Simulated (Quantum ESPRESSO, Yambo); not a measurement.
Two runs on BeTe (F-43m).

The database entry behind the starting cell differs from later determinations by our own check (an axis about 1.5 % short against later determinations), so it need not match the best structure at ambient conditions.

```xyz
2
Lattice="0.0000 2.7700 2.7700 2.7700 0.0000 2.7700 2.7700 2.7700 0.0000" Properties=species:S:1:pos:R:3 pbc="T T T"
Be    0.0000    0.0000    0.0000
Te    1.3850    1.3850    1.3850
```

The cell and positions come from the Crystallography Open Database and are kept as given unless a step says otherwise. Spin-orbit coupling is left out unless a run names it.

The first (Yambo, G0W0 on PBE, norm-conserving files, 4×4×4 mesh, 110 bands, screening to 197.3 eV, Godby-Needs plasmon pole) moved the gap on the mesh from 1.86 eV to 2.62 eV.

Q: What gap does the second give (Yambo, evGW on PBE, norm-conserving files, 4×4×4 mesh, 110 bands, screening to 197.3 eV, Godby-Needs plasmon pole, carried to self-consistency)?

2.90 eV, that is +0.28 eV from the first. Updating W too weakens the screening and widens the gap further.

The 4×4×4 mesh is coarse for this cell, which bears on the long-range parts of exchange and screening.

The many-body steps are scalar-relativistic: spin-orbit coupling is not in them.

Wall times in the study that this comes from, which may hold more runs than are used here (PBE, BeTe, 2 atoms, cutoff 88 Ry), all on 4 MPI ranks of Arm Neoverse V1, shared host:

| program | run | k-mesh | bands | runs | wall time |
| --- | --- | --- | --- | --- | --- |
| Quantum ESPRESSO's pw.x | SCF | 6×6×6 | – | 1 | 6.7 s |
| Quantum ESPRESSO's pw.x | states at fixed density | 4×4×4 | 110 | 1 | 8.6 s |

Each time is that of one step. Some steps read the files of earlier runs, which need not all be listed here.

[Paths, hosts, dates, memory and timing lines, banners, echoed tables and standing remarks are left out of the program output.]

[Logs are printed without paths, hosts, clocks, repeated set-up lines and the standing remarks that a program may print on its own settings, such as how far it seeks lower states.]

[Runs of the session that timed out or met a known fault of the program may be left out.]

[Hosts, paths, dates, database ids (printed as entryN), source tags and the programs' standing remarks are cut or masked in the printed files.]

[This study's Quantum ESPRESSO runs used version 7.5.]
